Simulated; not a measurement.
# LuH2 (Fm-3m): phonons and vibrational spectra, part 2 of 2

Task: relax LuH2 (Fm-3m), then find its harmonic phonons.

DFT PBEsol, scalar-relativistic, plane waves, PAW; PAW set soft_1.

So far. Step 3 (Tight relaxation): The forces vanish by symmetry and the pressure is 0.001 GPa, within the tolerances set. The cell now holds 10.15 Å³/atom. The relaxed cell has a = 4.958 Å (conventional setting).

### Step 4. Modes at Γ

The zone centre comes first: it holds the modes that light can see, as far as symmetry allows. No field response is asked, since the mesh shows no gap.

input.yaml

```yaml
crystal:
  lattice:
    - [0.0, 2.4787567742, 2.4787567742]
    - [2.4787567742, 0.0, 2.4787567742]
    - [2.4787567742, 2.4787567742, 0.0]
  atoms:
    - { symbol: Lu, position: [0.0, 0.0, 0.0] }
    - { symbol: H, position: [0.25, 0.25, 0.25] }
    - { symbol: H, position: [0.75, 0.75, 0.75] }
kpoints:
  mp_grid: { grid: [16, 16, 16] }
hamiltonian:
  xc: pbesol
  pseudopotentials: { kind: paw, paw: { folder: soft_1 }, xc_functional: pbe }
scf:
  occupations: { method: methfessel_paxton, width: 0.2 }
output:
  eigenvalues: true
phonons:
  method: dfpt
```

On the command line:

```console
$ dft run input.yaml --threads 4 --pin off --max-ram 10240MiB --backend cpu --events-out ev --progress --plain --runs-dir out
```

Numbers of over 12 decimals in the logs are rounded to 6 here.

Output:

```text
zone centre: on kpoints.mp_grid the ground state, and the responses unless they are solved on pairs of k-points, stand on 349 of the mesh's 4096 k-points, reduced under 8 symmetry operations, with k and −k counted as one. Each operation leaves every solved displacement unchanged or reverses it
[...]
Crystal: 3 atoms, lattice volume = 30.460 Å³
Basis set: ecut = 420 eV, 609 PW (Γ), exchange–correlation on 48×48×48 points (8 copies of the dense FFT grid, shifted against one another)
Bands: 18, of which v1, the nominal top of the filled ones, is band 14 counted from 1 (13 counted from 0)
Symmetry: 48 space group operations
k-points: 349 of 4096 (irreducible under 8 space group operations, time reversal used)
[...]
SCF iter   1: F=—  HF=-14646.327598 eV  |F-HF|=—  |Δ(HF+E_count)|=         —  Δρ=9.14e-2  dr2=2.08e0  ethr=3.10e-3  ⟨swp⟩=5.2  Hψ=36837  notcnv=0
[...]
SCF iter  12: F=-14645.567907 eV  HF=-14645.567907 eV  |F-HF|=1.82e-12  |Δ(HF+E_count)|=  1.82e-12  S|Δr|=    0.00e0  Δρ=3.51e-8  dr2=1.57e-13  ethr=1.00e-12  ⟨swp⟩=11.3  Hψ=49828  notcnv=0
SCF 1 converged in 12 iterations: F = -14645.567907 eV  dr2 = 1.57e-13
[...]
DFPT response loops at Γ: preconditioner auto → Kerker (q_TF=auto, 2.674 Å⁻¹) (partly filled bands, converged f_vac=0.000); β = 1.00, the filter's whole step (`scf.mixing.beta` (0.50) is not read by the response loops under this deck's `scf.mixing.preconditioner`; to damp them name `kerker` or `kerker_dos`, under which they read `scf.mixing.beta`, and type it under 1.00, their step now; both keys bind the ground state too); Broyden in place of MSR1
SCF converged after 12 iterations
[...]
Free energy (F): -14645.567907 eV
[...]
Internal energy: -14645.567708 eV  (E = F + TS)
E sigma→0 (E₀):  -14645.567858 eV
Entropy (-TS):   -0.000199 eV (-0.066 meV/atom)
Fermi energy:    13.778815 eV
[...]
--- Band table (eV; the first three rows and the last of 349) ---
  k-point 0: bands = [... 10 lower, 9.0851, 9.0851, 13.4681, 15.1952, 15.1952, 15.1952, 18.1705, 18.1705]
  k-point 1: bands = [... 10 lower, 9.0815, 9.0852, 12.9432, 15.2506, 15.2506, 15.8342, 18.0998, 18.0998]
  k-point 2: bands = [... 10 lower, 9.0719, 9.0855, 12.1096, 15.3943, 15.3943, 16.9851, 17.9439, 17.9439]
  k-point 348: bands = [... 10 lower, 9.0478, 9.3875, 9.3875, 12.6438, 15.6065, 20.1141, 20.5689, 20.5689]
--- Phonons (Γ-DFPT): 2 representative perturbations + reference, on 349 of 4096 k-points (Σ response iterations 7) ---
  k mesh reduced under 8 symmetry operations, with k and −k counted as one. Each operation leaves every solved displacement unchanged or reverses it
  ASR residual: 1.704e-5 → 0.000e0 eV/Å²; symmetrization residual: 3.604e-7 eV/Å²
  ASR residual per site (eV/Å²): 1.70e-5 4.76e-7 4.76e-7
  Γ frequencies (cm⁻¹): 0.00 0.00 0.00 996.92 996.92 996.92 1206.70 1206.70 1206.70
  non-analytic LO–TO correction: not included (Born effective charges unavailable; polar crystals: no LO–TO splitting at Γ)
```

Wall time 17 s (4 threads of Arm Neoverse V1, shared host); peak memory 0.81 GiB.

Numbers from this step:

```
sum-rule residual before enforcement                    : 1.70e-5 eV/Å²
point group                                             : m-3m
highest optical mode at the zone centre (no LO-TO term) : 1207 cm⁻¹
lowest optical zone-centre mode                         : 996.9 cm⁻¹
```

Patterns of degenerate modes are one choice out of their space. Modes at Γ, with each element's share of the kinetic energy:

| mode | frequency (cm⁻¹) | symmetry | Lu % | H % |
| --- | --- | --- | --- | --- |
| 1 | 0.0 | acoustic | 99 | 1 |
| 2 | 0.0 | acoustic | 99 | 1 |
| 3 | 0.0 | acoustic | 99 | 1 |
| 4 | 996.9 | T1u | 1 | 99 |
| 5 | 996.9 | T1u | 1 | 99 |
| 6 | 996.9 | T1u | 1 | 99 |
| 7 | 1206.7 | T2g | 0 | 100 |
| 8 | 1206.7 | T2g | 0 | 100 |
| 9 | 1206.7 | T2g | 0 | 100 |

Displacements in mode 5 (996.9 cm⁻¹), the largest set to 1:
```
Lu1  0.00 -0.01  0.00
H2   0.00  1.00  0.02
H3   0.00  1.00  0.02
```

Displacements in mode 7 (1206.7 cm⁻¹), the largest set to 1:
```
Lu1  0.00  0.00  0.00
H2   0.05 -1.00  0.29
H3  -0.05  1.00 -0.29
```

Before it was imposed, the acoustic sum rule was missed by 1.7e-5 eV/Å². Small misses are needed for a sound result but don't prove that mesh and cutoff are converged. The lowest optical mode is real, 997 cm⁻¹.

### Step 5. The dispersion

Stability and thermal properties need the whole zone. Linear response on a 4×4×4 q mesh gives force constants as far as a supercell of that size would.

input.yaml: that of step 4 with these lines changed.

```diff
@@ -20 +20,8 @@
   method: dfpt
+  qmesh: [4, 4, 4]
+  temperatures: { t_max: 1000, t_step: 50 }
+  qpath:
+    path:
+      - [[0.0, 0.0, 0.0], [0.5, 0.0, 0.5], [0.625, 0.25, 0.625]]
+      - [[0.375, 0.375, 0.75], [0.0, 0.0, 0.0], [0.5, 0.5, 0.5], [0.5, 0.25, 0.75], [0.5, 0.0, 0.5]]
+    npoints: 10
```

Output:

```text
[...]
Crystal: 3 atoms, lattice volume = 30.460 Å³
Basis set: ecut = 420 eV, 609 PW (Γ), exchange–correlation on 48×48×48 points (8 copies of the dense FFT grid, shifted against one another)
Bands: 18, of which v1, the nominal top of the filled ones, is band 14 counted from 1 (13 counted from 0)
Symmetry: 48 space group operations
k-points: 145 of 4096
[...]
SCF iter   1: F=—  HF=-14646.327676 eV  |F-HF|=—  |Δ(HF+E_count)|=         —  Δρ=9.14e-2  dr2=2.08e0  ethr=3.10e-3  ⟨swp⟩=5.2  Hψ=15234  notcnv=0
[...]
SCF iter  12: F=-14645.567907 eV  HF=-14645.567907 eV  |F-HF|=3.64e-12  |Δ(HF+E_count)|=  1.82e-12  S|Δr|=    0.00e0  Δρ=3.40e-8  dr2=1.42e-13  ethr=1.00e-12  ⟨swp⟩=11.5  Hψ=20540  notcnv=0
SCF 1 converged in 12 iterations: F = -14645.567907 eV  dr2 = 1.42e-13
[...]
phonons: the bands overlap, so this run is a metal and interpolates without the dipole-dipole term. If the crystal is really an insulator or semiconductor, its LO-TO splitting is missing
NSCF: frozen V_eff on 145 k-points
WARN: eigensolver did not converge in 8 slots of this pass, the one above among them; of largest residual over every band (k=69): 1 band(s) unlocked (lowest unlocked band 17, counted from 0; max residual 1.31e-3 eV among the unlocked bands, 1.31e-3 eV over every band); of lowest unlocked band (k=30): band 17
[...]
DFPT response loops at q = (0, 0, 0) (fractional): preconditioner auto → Kerker (q_TF=auto, 2.674 Å⁻¹) (partly filled bands, converged f_vac=0.000); β = 1.00, the filter's whole step (`scf.mixing.beta` (0.50) is not read by the response loops under this deck's `scf.mixing.preconditioner`; to damp them name `kerker` or `kerker_dos`, under which they read `scf.mixing.beta`, and type it under 1.00, their step now; both keys bind the ground state too); Broyden in place of MSR1
[...]
SCF converged after 12 iterations
[...]
Free energy (F): -14645.567907 eV
[...]
Internal energy: -14645.567708 eV  (E = F + TS)
E sigma→0 (E₀):  -14645.567858 eV
Entropy (-TS):   -0.000199 eV (-0.066 meV/atom)
Fermi energy:    13.778815 eV
[...]
--- Band table (eV; the first three rows and the last of 145) ---
  k-point 0: bands = [... 10 lower, 9.0851, 9.0851, 13.4681, 15.1952, 15.1952, 15.1952, 18.1705, 18.1705]
  k-point 1: bands = [... 10 lower, 9.0815, 9.0852, 12.9432, 15.2506, 15.2506, 15.8342, 18.0998, 18.0998]
  k-point 2: bands = [... 10 lower, 9.0719, 9.0855, 12.1096, 15.3943, 15.3943, 16.9851, 17.9439, 17.9439]
  k-point 144: bands = [... 10 lower, 9.0478, 9.3875, 9.3875, 12.6438, 15.6065, 20.1141, 20.5689, 20.5689]
--- Phonons (Γ-DFPT): 2 representative perturbations + reference (Σ response iterations 7) ---
  ASR residual: 3.390e-5 → 0.000e0 eV/Å²; symmetrization residual: 2.319e-7 eV/Å²
  ASR residual per site (eV/Å²): 3.39e-5 2.42e-7 2.42e-7
  Γ frequencies (cm⁻¹): 0.00 0.00 0.00 996.92 996.92 996.92 1206.70 1206.70 1206.70
--- Phonons (arbitrary-q DFPT): 8 irreducible q on the 4×4×4 mesh ---
  q = [0.0000, 0.0000, 0.0000] (star 1, of the zone-centre solve; hermiticity 6.37e-8, symmetrization 8.10e-13): -0.00 -0.00 0.00 996.92 996.92 996.92 1206.70 1206.70 1206.70
  q = [0.0000, 0.0000, 0.2500] (star 8, 2 solved perturbations on 2176 of 4096 k-point pairs; hermiticity 3.73e-8, symmetrization 3.98e-10): 63.36 63.36 108.96 1011.00 1011.00 1081.28 1146.37 1178.69 1178.69
[...]
q = [0.0000, 0.2500, 0.2500] (star 6, 4 solved perturbations in 3616 linear systems a pass and spin channel, the states on 1160 of 4096 k-point pairs; hermiticity 3.30e-8, symmetrization 2.35e-9): 85.59 85.59 112.55 1015.80 1015.80 1100.81 1116.84 1169.63 1169.63
[...]
sum rule: each row above includes the acoustic sum rule's correction from the zone centre's row sums; it moved no ω² by more than (0.26 cm⁻¹)²
  mesh force constants: q→R imaginary residual 1.70e-18; ASR residual 3.390e-5 → 0.000e0 eV/Å²; symmetrization residual 7.105e-15 eV/Å²
  interpolated dispersion: 62 rows × 9 modes
  density of states and harmonic sums: on the 24×24×24 q-mesh, interpolated from the force constants of a 4×4×4 supercell (no non-analytic term)
  largest difference from the sums on the solved wave vectors: F 1.26e-2 eV, S 1.66e-5 and C_V 4.02e-6 eV/K
  zero-point energy: 0.426975 eV/cell   skipped modes (ω ≤ 0): 3   left out of the sums: 2.41e-5 of the cell's modes: C_V's classical limit lies that fraction below 3 k_B per atom; for a crystal, a wire or a layer, F and S can be off by more, and a phonons.interpolated_qmesh denser along its periods is the remedy for the sampling
```

Wall time 9.2 min (4 threads); peak memory 5.2 GiB.

This step gave:

| Quantity | Value |
| --- | --- |
| sum-rule residual before enforcement | 3.39e-5 eV/Å² |
| lowest frequency on the path | 0 cm⁻¹ |
| highest frequency on the path or at a solved wavevector | 1207 cm⁻¹ |
| mean frequency | 765.3 cm⁻¹ |
| Debye temperature (second moment) | 1667 K |
| logarithmic mean frequency | 497 cm⁻¹ |
| lowest mode on the q mesh (acoustic modes at Γ apart) | 63.36 cm⁻¹ |
| zero-point energy per atom | 142.3 meV |
| heat capacity at 300 K | 10.59 J/(mol atoms K) |
| vibrational entropy at 300 K | 14.86 J/(mol atoms K) |
| edges of the widest gap between branches, on path and mesh | 162.5, 996.9 cm⁻¹ |

Frequencies (cm⁻¹) solved at each irreducible wavevector; negative means imaginary. Frequencies by wavevector, by row:

| q in reciprocal lattice units | star | mode 1 | mode 2 | mode 3 | mode 4 | mode 5 | mode 6 | mode 7 | mode 8 | mode 9 |
| --- | --- | --- | --- | --- | --- | --- | --- | --- | --- | --- |
| 0 0 0 | 1 | 0 | 0 | 0 | 996.9 | 996.9 | 996.9 | 1207 | 1207 | 1207 |
| 0 0 0.25 | 8 | 63.4 | 63.4 | 109 | 1011 | 1011 | 1081 | 1146 | 1179 | 1179 |
| 0 0 -0.5 | 4 | 87.3 | 87.3 | 129.9 | 1035 | 1035 | 1050 | 1139 | 1139 | 1148 |
| 0 0.25 0.25 | 6 | 85.6 | 85.6 | 112.5 | 1016 | 1016 | 1101 | 1117 | 1170 | 1170 |
| 0 0.25 -0.5 | 24 | 98.4 | 109.3 | 130.5 | 1036 | 1044 | 1050 | 1115 | 1135 | 1170 |
| 0 0.25 -0.25 | 12 | 83 | 116.7 | 121.7 | 1012 | 1046 | 1078 | 1133 | 1142 | 1160 |
| 0 -0.5 -0.5 | 3 | 116.1 | 116.1 | 162.5 | 1025 | 1082 | 1082 | 1115 | 1115 | 1180 |
| 0.25 -0.5 -0.25 | 6 | 96.3 | 141.3 | 141.3 | 1010 | 1080 | 1092 | 1097 | 1097 | 1204 |

Interpolated from a 4×4×4 q mesh. Phonon branches along the path, in cm⁻¹:

| point | branch 1 | branch 2 | branch 3 | branch 4 | branch 5 | branch 6 | branch 7 | branch 8 | branch 9 |
| --- | --- | --- | --- | --- | --- | --- | --- | --- | --- |
| Γ | 0 | 0 | 0 | 997 | 997 | 997 | 1207 | 1207 | 1207 |
| halfway | 86 | 86 | 112 | 1016 | 1016 | 1101 | 1117 | 1170 | 1170 |
| X | 116 | 116 | 162 | 1025 | 1082 | 1082 | 1115 | 1115 | 1180 |
| halfway | 113 | 118 | 156 | 1020 | 1078 | 1087 | 1108 | 1110 | 1185 |
| U | 106 | 120 | 143 | 1020 | 1062 | 1095 | 1100 | 1101 | 1191 |
| jump to K | 106 | 120 | 143 | 1020 | 1062 | 1095 | 1100 | 1101 | 1191 |
| halfway | 68 | 97 | 114 | 1004 | 1027 | 1106 | 1121 | 1163 | 1175 |
| Γ | 0 | 0 | 0 | 997 | 997 | 997 | 1207 | 1207 | 1207 |
| halfway | 63 | 63 | 109 | 1011 | 1011 | 1081 | 1146 | 1179 | 1179 |
| L | 87 | 87 | 130 | 1035 | 1035 | 1050 | 1139 | 1139 | 1148 |
| halfway | 92 | 112 | 128 | 1036 | 1038 | 1057 | 1112 | 1128 | 1173 |
| W | 96 | 141 | 141 | 1010 | 1080 | 1092 | 1097 | 1097 | 1204 |
| halfway | 105 | 126 | 153 | 1016 | 1081 | 1086 | 1102 | 1108 | 1192 |
| X | 116 | 116 | 162 | 1025 | 1082 | 1082 | 1115 | 1115 | 1180 |

The phonon branches as a text plot (rows in cm⁻¹):

```
   1182 |******** *****************************     *************
   1131 |    ***********   *******          *************     ***
   1081 |    *****  **************         ******     ***********
   1031 |  **************************    ************************
    980 |****                   ***********
    930 |
    880 |
    830 |
    779 |
    729 |
    679 |
    628 |
    578 |
    528 |
    478 |
    427 |
    377 |
    327 |
    277 |
    226 |
    176 |           *****                                     ***
    126 |      *******************          *********************
     75 |  ******          **********    ********************
     25 |***                      *********
         Γ           X  U|K            Γ         L        W     X
```

The phonon density of states has structure finer than the step of the table below, so its rows give means over 50 cm⁻¹, whole bins alone (the curve runs from 5 to 1205 cm⁻¹). Peaks (cm⁻¹: height): 95.0: 0.0548, 125.0: 0.0606, 1025.0: 0.0500, 1125.0: 0.0489, 1165.0: 0.0364.

Tetrahedra on a 24×24×24 mesh, mean over bins of 10 cm-1. Interpolated from a 4×4×4 q mesh. Phonon density of states against wavenumber; means over each step:

| wavenumber (cm⁻¹) | phonon density of states (1/cm⁻¹/cell) |
| --- | --- |
| 50 | 0.00553 |
| 100 | 0.0401 |
| 150 | 0.0143 |
| 200 | 0 |
| 250 | 0 |
| 300 | 0 |
| 350 | 0 |
| 400 | 0 |
| 450 | 0 |
| 500 | 0 |
| 550 | 0 |
| 600 | 0 |
| 650 | 0 |
| 700 | 0 |
| 750 | 0 |
| 800 | 0 |
| 850 | 0 |
| 900 | 0 |
| 950 | 0 |
| 1000 | 0.0162 |
| 1050 | 0.0351 |
| 1100 | 0.0262 |
| 1150 | 0.0316 |

The partial phonon density of states has structure finer than the step of the table below, so its rows give means over 50 cm⁻¹, whole bins alone (the curve runs from -10 to 1253 cm⁻¹). Peaks (cm⁻¹: height): H 1030.5: 0.0437, 1125.8: 0.0400; Lu 93.3: 0.0435.

Phonopy on the run's constants, 19x19x19 mesh, Gaussian sigma 9.0 cm-1. Interpolated from a 4×4×4 q mesh. Table of partial phonon density of states by wavenumber; means over each step; values in 1/cm⁻¹/cell:

| wavenumber (cm⁻¹) | H | Lu |
| --- | --- | --- |
| 50 | 5.0e-5 | 0.00648 |
| 100 | 1.4e-4 | 0.0382 |
| 150 | 1.9e-5 | 0.0149 |
| 200 | 0 | 2.9e-5 |
| 250 | 0 | 0 |
| 300 | 0 | 0 |
| 350 | 0 | 0 |
| 400 | 0 | 0 |
| 450 | 0 | 0 |
| 500 | 0 | 0 |
| 550 | 0 | 0 |
| 600 | 0 | 0 |
| 650 | 0 | 0 |
| 700 | 0 | 0 |
| 750 | 0 | 0 |
| 800 | 0 | 0 |
| 850 | 0 | 0 |
| 900 | 0 | 0 |
| 950 | 5.4e-6 | 0 |
| 1000 | 0.0165 | 8.5e-5 |
| 1050 | 0.0341 | 8.5e-5 |
| 1100 | 0.0264 | 3.4e-5 |
| 1150 | 0.0315 | 1.1e-5 |
| 1200 | 0.0113 | 6.4e-7 |

Harmonic thermodynamic functions per atom, from the density of states. Interpolated from a 4×4×4 q mesh. Thermodynamic functions, by row:

| T (K) | F_vib (meV/atom) | S (J/mol-atom/K) | C_V (J/mol-atom/K) |
| --- | --- | --- | --- |
| 0 | 142.3 | 0 | 0 |
| 50 | 142 | 1.961 | 4.106 |
| 100 | 140 | 5.86 | 6.84 |
| 200 | 131 | 11.1 | 8.316 |
| 300 | 117.5 | 14.86 | 10.59 |
| 400 | 100.3 | 18.3 | 13.46 |
| 500 | 79.57 | 21.58 | 15.97 |
| 600 | 55.58 | 24.68 | 17.91 |
| 700 | 28.5 | 27.55 | 19.36 |
| 800 | -1.45 | 30.21 | 20.44 |
| 900 | -34.05 | 32.67 | 21.25 |
| 1000 | -69.1 | 34.94 | 21.87 |

Harmonic mean-square displacement, third of the trace. Interpolated from a 4×4×4 q mesh. Mean square displacements, by row:

| T (K) | Lu1 U_eq (Å²) | H2 U_eq (Å²) | H3 U_eq (Å²) |
| --- | --- | --- | --- |
| 0 | 9.70e-4 | 0.01565 | 0.01565 |
| 100 | 0.00178 | 0.01609 | 0.01609 |
| 300 | 0.00475 | 0.01769 | 0.01769 |
| 600 | 0.00939 | 0.02215 | 0.02215 |

Symmetry leaves 8 wavevectors to solve. The lowest mode among them, the acoustic zeros apart, lies at q = (0, 0, 0.25) and is real, 63.4 cm⁻¹.

### Step 6. Isotope substitution

An isotope changes the mass and not the force constants, so no new electronic calculation is needed; the shifts show which modes move this element.

The same force constants with the mass of H changed from 1.008 to 2.014 u (phonopy, no LO-TO term). Both lists are sorted by frequency; levels can cross, so a row need not hold one and the same mode. Modes under 3 cm⁻¹ are left out. Isotope shifts, by row:

| q | rank | natural mass (cm⁻¹) | changed mass (cm⁻¹) |
| --- | --- | --- | --- |
| 0 0 0 | 4 | 996.9 | 709.3 |
| 0 0 0 | 5 | 996.9 | 709.3 |
| 0 0 0 | 6 | 996.9 | 709.3 |
| 0 0 0 | 7 | 1207 | 853.7 |
| 0 0 0 | 8 | 1207 | 853.7 |
| 0 0 0 | 9 | 1207 | 853.7 |
| 0 0 0.25 | 1 | 63.36 | 63.1 |
| 0 0 0.25 | 2 | 63.36 | 63.1 |
| 0 0 0.25 | 3 | 109 | 108.8 |
| 0 0 0.25 | 4 | 1011 | 718.1 |
| 0 0 0.25 | 5 | 1011 | 718.1 |
| 0 0 0.25 | 6 | 1081 | 766.3 |
| 0 0 0.25 | 7 | 1146 | 811 |
| 0 0 0.25 | 8 | 1179 | 833.9 |
| 0 0 0.25 | 9 | 1179 | 833.9 |
| 0 0 -0.5 | 1 | 87.34 | 87.15 |
| 0 0 -0.5 | 2 | 87.34 | 87.15 |
| 0 0 -0.5 | 3 | 129.9 | 129.9 |
| 0 0 -0.5 | 4 | 1035 | 733.5 |
| 0 0 -0.5 | 5 | 1035 | 733.5 |
| 0 0 -0.5 | 6 | 1050 | 743.1 |
| 0 0 -0.5 | 7 | 1139 | 805.7 |
| 0 0 -0.5 | 8 | 1139 | 805.7 |
| 0 0 -0.5 | 9 | 1148 | 812.4 |
| 0 0.25 0.25 | 1 | 85.59 | 85.32 |
| 0 0.25 0.25 | 2 | 85.59 | 85.32 |
| 0 0.25 0.25 | 3 | 112.5 | 112.4 |
| 0 0.25 0.25 | 4 | 1016 | 720.9 |
| 0 0.25 0.25 | 5 | 1016 | 720.9 |
| 0 0.25 0.25 | 6 | 1101 | 780 |
| 0 0.25 0.25 | 7 | 1117 | 790.1 |
| 0 0.25 0.25 | 8 | 1170 | 827.5 |
| 0 0.25 0.25 | 9 | 1170 | 827.5 |

A mode of this element alone would shift by -29.26 %. The highest zone-centre frequency without the field goes from 1206.7 to 853.7 cm⁻¹ (-29.3 %). The product of the frequency ratios over all optical modes at Γ is 0.127; the product rule, (m/m′)^(3k/2) (M′/M)^(3/2) with k = 2 such atoms and M the mass of the cell, gives 0.127.

### Step 7. Summary of results

```yaml
space_group_after_relaxation_within_0p01_a: Fm-3m
volume_per_atom: 10.2 Å³
electronic_character: no gap on this mesh
highest_optical_mode_at_the_zone_centre_no_lo_to_term: 1207 cm⁻¹
lowest_optical_zone_centre_mode: 997 cm⁻¹
lowest_mode_on_the_q_mesh_acoustic_modes_at_gamma_apart: 63.4 cm⁻¹
highest_frequency_on_the_path_or_at_a_solved_wavevector: 1207 cm⁻¹
zero_point_energy_per_atom: 142 meV
heat_capacity_at_300_k: 10.6 J/(mol atoms K)
vibrational_entropy_at_300_k: 14.9 J/(mol atoms K)
debye_temperature_second_moment: 1667 K
imaginary_modes_on_the_4x4x4_q_mesh: none
```

What this shows: The structure is a minimum as far as tested: no mode is imaginary at the 8 irreducible wavevectors of the 4×4×4 mesh, and the softest away from the acoustic zeros lies at 63 cm⁻¹. The optical modes at Γ span 997 to 1207 cm⁻¹. The highest mode in this list at Γ, 1206.7 cm⁻¹, is mostly motion of H (100 % of the kinetic energy). On the path and the mesh, the widest gap between branches runs from 162 to 997 cm⁻¹. With no gap, or one that is small against the smearing, the frequencies hang on the k mesh and the smearing, most of all near Kohn anomalies. The phonon runs are without spin polarisation, although the cell has an odd electron count. Spin-orbit coupling is left out, which can matter for the heavy elements here. The PAW files were made for PBE and serve the other functionals too. A phonon run warned that its eigensolver left some bands unconverged in a pass. These are harmonic frequencies at zero temperature: anharmonic shifts, linewidths and thermal expansion are left out.

[Logs are printed without paths, hosts, clocks, repeated set-up lines and the standing remarks that a program may print on its own settings, such as how far it seeks lower states.]

[Hosts, paths, dates, database ids (printed as entryN), source tags and the programs' standing remarks are cut or masked in the printed files.]
